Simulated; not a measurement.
# Sb_N (+1) in a 72-atom cell of GaN (P6_3mc), part 2 of 2

Wanted: the geometry of Sb_N at charge +1 in GaN (P6_3mc), and the states that it brings. We take a cell of 72 host atoms with 1 N taken out and 1 Sb put in.

Plane-wave PAW DFT, r2SCAN; relaxation and single points of a defect supercell at fixed charge in a uniform background.

So far: Set-up; Relaxation, r2SCAN.

**2. Relaxation, r2SCAN (continued)**

Level of this step: plane-wave PAW DFT, r2SCAN; relaxation of all atoms of a defect supercell at fixed charge in a uniform background; PAW set soft_1.

The steps of the relaxation:

| step | energy less that of the first step (eV) | largest force component (eV/Å) |
| --- | --- | --- |
| 1 | 0.0000 | 16.2758 |
| 2 | -8.7938 | 6.0880 |
| 3 | -12.2302 | 1.9682 |
| 4 | -12.6968 | 0.5207 |
| 5 | -12.5913 | 0.6968 |
| 6 | -12.7375 | 0.0697 |
| 7 | -12.7382 | 0.0163 |

Relaxation step 5 was tried and not accepted.

The atoms that moved most (Å, from the sites as typed, ahead of the random displacement, the mean shift of all atoms taken out):

| atom | dx | dy | dz | length |
| --- | --- | --- | --- | --- |
| Ga33 | 0.013 | -0.007 | -0.549 | 0.549 |
| Ga34 | -0.350 | 0.203 | 0.212 | 0.457 |
| Ga26 | -0.047 | -0.349 | 0.182 | 0.396 |
| Ga58 | 0.278 | 0.215 | 0.181 | 0.396 |
| N28 | 0.002 | -0.083 | -0.139 | 0.162 |
| N60 | 0.073 | 0.039 | -0.139 | 0.162 |
| N36 | -0.056 | 0.033 | -0.132 | 0.147 |
| N32 | 0.002 | -0.071 | 0.121 | 0.140 |

The largest force component ends at 0.0163 eV/Å, within the tolerance of 0.02 eV/Å. The energy fell by 12.74 eV, counted from the randomly displaced start.

Neighbours of Sb35 at the end:

| atom | distance (Å) |
| --- | --- |
| Ga26 | 2.382 |
| Ga58 | 2.382 |
| Ga33 | 2.389 |
| Ga34 | 2.433 |
| N27 | 3.221 |
| N59 | 3.221 |
| N11 | 3.221 |
| N43 | 3.222 |
| N36 | 3.225 |
| N28 | 3.250 |
| N60 | 3.250 |
| N3 | 3.265 |
| N67 | 3.266 |

**3. Levels and charges at this geometry**

The relaxed structure is kept and the sampling changed to a 2×2×2 shifted mesh. This run also reports how far each state near the gap is spread, and the spin density at the nuclei.

The sampling is now a 2×2×2 shifted mesh.

Input file qp1_M1.point/input.yaml:

```yaml
crystal:
  checkpoint: "../qp1_M1.relax.run"
  host: checkpoint
total_charge: 1
basis:
  ecutwfc: 500
  xc_grid: 2
hamiltonian:
  xc: r2scan
  pseudopotentials: { kind: paw, paw: { folder: soft_1 } }
kpoints:
  mp_grid: { grid: [2, 2, 2], shift: [0.5, 0.5, 0.5] }
magnetization:
  spin_polarized: true
  initial_magnetization: 1
  spin_locking: { lock_magnetization: hard }
scf:
  occupations: { method: fermi_dirac, width: 0.01 }
  max_iter: 60
output:
  forces: true
  eigenvalues: true
  charged_corrections:
    epsilon: [5.83, 5.83, 6.02]
    static_epsilon: [10.1, 10.1, 11.19]
    defect_position: [0.555556, 0.444444, 0.437947]
  eigenstates: { localisation: true }
  populations: true
  efg: {}
checkpoint:
  read: "../qp1_M1.relax.run"
  write: "../qp1_M1.point.run"
  compress: false
  write_wavefunctions: false
  write_every: 100000
```

Run with:

```sh
$ dft run input.yaml --threads 4 --pin off --max-ram 15073MiB --backend cpu --events-out ev --progress --plain --runs-dir out
```

Numbers of over 12 decimals in the logs are rounded to 6 here.

Output:

```text
[...]
crystal.checkpoint: the structure is that of <dir>, a `relax` run, at its step 7: its result, under r2scan at a charge of 1 e; 72 atoms read, 0 with a starting moment; crystal.structure_sha256 for this input is
Sb: output.efg is read without spin–orbit coupling, which moves field gradients at and beside such atoms by some per cent and up to a factor of two; PAW files take it under magnetization.noncollinear and magnetization.spin_orbit
[...]
Crystal: 72 atoms, lattice volume = 818.845 Å³
Basis set: ecut = 500 eV, 20899 PW (Γ), exchange–correlation on 144×144×160 points (8 copies of the dense FFT grid, shifted against one another)
Bands: 401, of which v1, the nominal top of the filled ones, is band 329 counted from 1 (328 counted from 0)
Symmetry: 1 space group operations
[...]
k-points: 4 of 8 (time reversal used)
[...]
Stability of the state it starts from, as read at its close in the collinear treatment: not read, because the mixer in use, unlike msr1, does not test its closes by its own steps (another_mixer); its run was given moments
Starting moments: Σ|m| = 1 μB on 72 of 72 sites; this step starts from the density that it was given
[...]
SCF iter  37: F=—  HF=-156468.162530 eV  |F-HF|=—  |Δ(HF+E_count)|=   2.40e-4  Δρ=1.83e-4 (↑1.63e-4 ↓1.83e-4)  dr2=2.94e-3  dr2_τ=1.77e-6  dr2_m=3.49e-5  M=1.000 μB ∫|m|=1.141 μB  ethr=6.19e-8  ⟨swp⟩=6.4  Hψ=18697  notcnv=0
[...]
iteration 37: the SCF's residuals had fallen too slowly under its mixing. It goes on by minimising its free energy, and can end on another state than longer mixing would; [...]
SCF iter  38: F=—  HF=-156468.161677 eV  |F-HF|=—  |Δ(HF+E_count)|=   8.53e-4  Δρ=5.88e-5 (↑5.88e-5 ↓5.42e-5)  dr2=1.72e-4  dr2_τ=1.40e-6  dr2_m=3.37e-6  M=1.000 μB ∫|m|=1.141 μB  ethr=6.19e-8  ⟨swp⟩=8.1  Hψ=21645  notcnv=0
[...]
SCF iter  47: F=-156468.162472 eV  HF=-156468.162472 eV  |F-HF|=1.34e-9  |Δ(HF+E_count)|=    0.00e0  Δρ=2.55e-7 (↑2.55e-7 ↓2.54e-7)  dr2=1.39e-9  dr2_τ=2.54e-11  dr2_m=1.10e-10  M=1.000 μB ∫|m|=1.138 μB  ethr=1.00e-12  ⟨swp⟩=1.4  Hψ=11134  notcnv=0
SCF 1 converged in 47 iterations: F = -156468.162472 eV  dr2 = 1.39e-9
[...]
at 5 of the mixer's solves, the last at iteration 34, it left a direction of its history that read negative out of its fit and stepped the other way along it
SCF converged after 47 iterations
Stability not told: the lowest value that the SCF's own minimisation read on its close, 1.0e-1 (residual 2.5e-3), is positive but too near zero to vouch for directions that it does not look along, and a probe of this close did not settle it: no lower mode is [...]
Magnetization: 1.0000 μB (329.0000 up, 328.0000 down)
Absolute magnetization: 1.1406 μB (∫|ρ↑−ρ↓|, with the PAW one-centre terms)
[...]
Per-site moments (μB) at R_I (Å): [(-0.000172842, 0.800250), (-0.000448962, 0.800082), (0.053408, 0.780792), [... 69 left out ...]
Free energy (F): -156468.162472 eV
[...]
Internal energy: -156468.161214 eV  (E = F + TS)
E sigma→0 (E₀):  -156468.161843 eV
Entropy (-TS):   -0.001259 eV (-0.017 meV/atom)
Fermi energy:    10.733361 (↑ 11.755288, ↓ 10.733361) eV
[...]
--- Forces (eV/Å), atoms counted from 1 ---
  atom   1  Ga    -0.00805763     0.00391506    -0.16189543
  atom   2  Ga    -0.16337959     0.11338359     0.03472779
  [... 8 atoms left out ...]
  atom  11  N     -0.12905691    -0.08307017    -0.00472536
  [... 14 atoms left out ...]
  atom  26  Ga     0.53927845     0.08249823     0.00037752
  atom  27  N      0.02314094    -0.24709476     0.03517295
  [... 5 atoms left out ...]
  atom  33  Ga    -0.08970299    -0.00335651     0.02212910
  atom  34  Ga     0.45747141     0.00301334    -0.27537392
  atom  35  Sb    -0.38688618     0.01316238     0.03250569
  [... 1 atom left out ...]
  atom  37  Ga    -0.12267327     0.00363819    -0.00814218
  [... 5 atoms left out ...]
  atom  43  N     -0.17368784     0.26858832     0.03844833
  [... 14 atoms left out ...]
  atom  58  Ga     0.34791211    -0.12662050     0.25871039
  atom  59  N     -0.10062360     0.09747010     0.01350195
  [... 13 atoms left out ...]
  max |Σ_I F_I| component: 6.42e-3 eV/Å
--- PAW observables at the nuclei: V_zz in 10²¹ V/m², potentials from the cell's mean, atoms counted from 1 ---
  [... 20 lines on atoms farther from the defect left out ...]
  atom  11  N  V_zz =    +1.362355   η = 0.1852   by run symmetry: allowed
            electrostatic potential = -518.149657 V   contact ρ = 1412.747992 e/Å³   contact ρ_s (e/Å³): all electrons +0.258249, valence +0.359042
  [... 28 lines on atoms farther from the defect left out ...]
  atom  26  Ga V_zz =    +4.494406   η = 0.5244   by run symmetry: allowed
[...]
atom  27  N  V_zz =    +1.640194   η = 0.9524   by run symmetry: allowed
[...]
atom  33  Ga V_zz =    +5.894531   η = 0.0830   by run symmetry: allowed
[...]
atom  34  Ga V_zz =    +9.694813   η = 0.2361   by run symmetry: allowed
[...]
atom  35  Sb V_zz =   +32.835125   η = 0.4885   by run symmetry: allowed
[...]
atom  37  Ga V_zz =    +1.365003   η = 0.7744   by run symmetry: allowed
[...]
atom  43  N  V_zz =    +1.745141   η = 0.7812   by run symmetry: allowed
[...]
atom  58  Ga V_zz =    +6.724967   η = 0.4333   by run symmetry: allowed
[...]
atom  59  N  V_zz =    +1.202322   η = 0.1354   by run symmetry: allowed
[...]
F Makov-Payne    = n/a  (the rows are of the electrons' constant alone; dft place-levels tells what screens the charge)
[...]
--- Band table (eV; the first three rows and the last of 8) ---
[...]
[... further k-points left out ...]
--- Löwdin populations: 72 sites ---
  site symbol       q [e]    m [muB]
     0     Ga     12.1286    -0.0022
     1     Ga     12.1257    -0.0056
  [... 8 atoms left out ...]
    10      N      5.7906     0.0918
  [... 14 atoms left out ...]
    25     Ga     12.3733     0.0055
    26      N      5.8001     0.0459
  [... 5 atoms left out ...]
    32     Ga     12.3442    -0.0116
    33     Ga     12.3391     0.0401
    34     Sb     14.6927     0.4177
  [... 1 atom left out ...]
    36     Ga     12.1303    -0.0031
  [... 5 atoms left out ...]
    42      N      5.7974     0.0548
  [... 14 atoms left out ...]
    57     Ga     12.3581     0.0364
    58      N      5.7913     0.0911
  [... 13 atoms left out ...]
  spilling = 0.001744 (of n_electrons = 657.000000)
```

Elapsed: 1.9 h, on 4 threads of Arm Neoverse V1, shared host; peak memory 13 GiB.

Under r2SCAN at a 2×2×2 shifted mesh the largest force component on this structure is 0.54 eV/Å, so it isn't at rest in these settings.

From eigenstates.tsv, first k-point; energies on the run's zero. The participation number counts the atoms that a state is spread over, of 72; bands count from 0.

| spin | band | energy (eV) | occupation | participation | largest share on | share |
| --- | --- | --- | --- | --- | --- | --- |
| down | 322 | 9.169 | 1.00 | 40.0 | N39 | 0.05 |
| down | 323 | 9.229 | 1.00 | 36.3 | N44 | 0.05 |
| down | 324 | 9.390 | 1.00 | 42.5 | N51 | 0.04 |
| down | 325 | 9.460 | 1.00 | 39.4 | N55 | 0.05 |
| down | 326 | 10.155 | 1.00 | 9.1 | Sb35 | 0.29 |
| down | 327 | 10.321 | 1.00 | 9.4 | Sb35 | 0.27 |
| down | 328 | 10.788 | 0.00 | 7.4 | Sb35 | 0.31 |
| down | 329 | 13.658 | 0.00 | 62.3 | Ga34 | 0.03 |
| down | 330 | 14.246 | 0.00 | 41.6 | Ga26 | 0.07 |
| down | 331 | 14.382 | 0.00 | 42.9 | Ga34 | 0.08 |
| down | 332 | 14.634 | 0.00 | 57.1 | Ga58 | 0.05 |
| up | 323 | 9.214 | 1.00 | 36.2 | N44 | 0.05 |
| up | 324 | 9.370 | 1.00 | 42.7 | N51 | 0.04 |
| up | 325 | 9.443 | 1.00 | 38.6 | N55 | 0.05 |
| up | 326 | 9.847 | 1.00 | 10.6 | Sb35 | 0.26 |
| up | 327 | 10.220 | 1.00 | 9.6 | Sb35 | 0.27 |
| up | 328 | 10.343 | 1.00 | 8.3 | Sb35 | 0.29 |
| up | 329 | 13.634 | 0.00 | 61.5 | Ga34 | 0.03 |
| up | 330 | 14.218 | 0.00 | 41.2 | Ga26 | 0.07 |
| up | 331 | 14.357 | 0.00 | 42.4 | Ga34 | 0.08 |
| up | 332 | 14.606 | 0.00 | 56.3 | Ga58 | 0.05 |
| up | 333 | 14.694 | 0.00 | 61.8 | N28 | 0.03 |

Under r2SCAN at the first k-point of a 2×2×2 shifted mesh, the highest filled state is spin up, spread over 8 of 72 atoms, and the lowest empty one, 0.45 eV above it, is spin down, spread over 7 of 72 atoms.

Löwdin populations of the atoms near the centre, and their excess over far atoms of the same element, which can also hold differences between inequivalent host sites (the log counts sites from 0):

| atom | distance from the centre (Å) | electrons | excess |
| --- | --- | --- | --- |
| Sb35 | 0.12 | 14.693 | - |
| Ga58 | 2.33 | 12.358 | 0.218 |
| Ga26 | 2.34 | 12.373 | 0.233 |
| Ga34 | 2.40 | 12.339 | 0.199 |
| Ga33 | 2.51 | 12.344 | 0.204 |
| Ga37 | 3.20 | 12.130 | -0.010 |
| N59 | 3.21 | 5.791 | -0.024 |
| N27 | 3.21 | 5.800 | -0.015 |

The largest moments in the atoms' spheres: Sb35 0.14, N11 0.07, N59 0.07, N67 0.06, N3 0.05, N43 0.04 μB.

Isotropic hyperfine couplings from the contact spin densities (Fermi contact term with core polarisation, no dipolar part), the largest:

| atom | isotope | distance from the centre (Å) | contact spin density (e/Å³) | A (MHz) |
| --- | --- | --- | --- | --- |
| Ga26 | 69Ga | 2.34 | -0.380 | -60.6 |
| Ga34 | 69Ga | 2.40 | -0.365 | -58.2 |
| Ga18 | 69Ga | 4.90 | -0.338 | -53.8 |
| Ga58 | 69Ga | 2.33 | -0.291 | -46.4 |
| Ga33 | 69Ga | 2.51 | -0.255 | -40.7 |
| Ga2 | 69Ga | 3.75 | -0.116 | -18.5 |
| Ga66 | 69Ga | 3.74 | -0.109 | -17.3 |
| Ga50 | 69Ga | 3.72 | -0.108 | -17.3 |
| Ga10 | 69Ga | 4.89 | 0.0983 | 15.7 |
| N59 | 14N | 3.21 | 0.268 | 12.8 |

From the caveats of place-levels on the r2SCAN run of this state at a 2×2×2 shifted mesh, each cut to its opening words:

- charge +1 (1 μB): it parts from the run at its places by a charge that spreads by about 1.5 Å along one vector (1.4 Å or more is wide), by its potential at epsilon [5.83, 5.83, [...]
- charge +1 (1 μB): the host's ions (past the first shell or, of a walk that freed a part, those that it held) aren't shown at rest: they stand up to 0.162 Å off their sites, 3.89 [...]
- charge +1 (1 μB): its displacements don't fall off away from the defect: farther atoms stand 0.034 Å off the host's places
- charge +1 (1 μB): flagged: stability check not made

**4. What came out**

| Item | Value |
| --- | --- |
| charge | +1 |
| total moment | 1.00 μB, locked in the input |
| energy gained in the first finished relaxation of this state as set up | 12.74 eV, from the randomly displaced start |
| largest displacement from the ideal sites | 0.55 Å |
| neighbours of Sb35 | Ga 2.38, Ga 2.38, Ga 2.39, Ga 2.43, N 3.22, N 3.22, N 3.22, N 3.22, N 3.23, N 3.25, N 3.25, N 3.27, N 3.27 Å |
| correction by place-levels, image charge and alignment (r2SCAN) | 0.54 eV |
| move of Sb35 off its site | 0.11 Å |
| highest filled state at the first k-point | spin up, spread over 8 of 72 atoms |
| lowest empty state at the first k-point | 0.45 eV above it, spin down, spread over 7 of 72 atoms |
| largest moment in an atom's sphere | 0.14 μB on Sb35 |

At charge +1 the cell relaxes by 12.74 eV from its start (a figure that depends in part on that start) in its first finished relaxation; after the last one (r2SCAN) atoms stand up to 0.55 Å from the ideal sites; at the first k-point the highest filled state is spread over 8 of 72 atoms and the lowest empty one lies 0.45 eV above it. place-levels (r2SCAN) holds charge +1 at 1 μB, and puts (+1/0) at 0.66 eV above the valence top, with a gap of 2.35 eV. The energy fell by 12.738 eV from the randomly displaced start; against the sites as typed, Ga33 ends farthest off, by 0.55 Å, once the mean shift is taken out. Against a neutral run at the same places, place-levels reads the difference in charge as wide (1.55 Å where it is widest against the cell, wide from 1.43 Å); the carrier so read can be that of either run. Limits: r2SCAN makes the gap too small and tends to spread out bound carriers; spin–orbit coupling, which can matter with heavy atoms, is left out; force components of up to 0.54 eV/Å remain in a run at the final settings.

[Logs are printed without paths, hosts, clocks, repeated set-up lines and the standing remarks that a program may print on its own settings, such as how far it seeks lower states.]

[Hosts, paths, dates, database ids (printed as entryN), source tags and the programs' standing remarks are cut or masked in the printed files.]

[A defect's name tells the site on which it was built; relaxed atoms can leave that site.]

[For some hosts the program warned that the k-mesh of the response run may be too coarse for force constants and the static dielectric constant; such warnings are not shown here.]
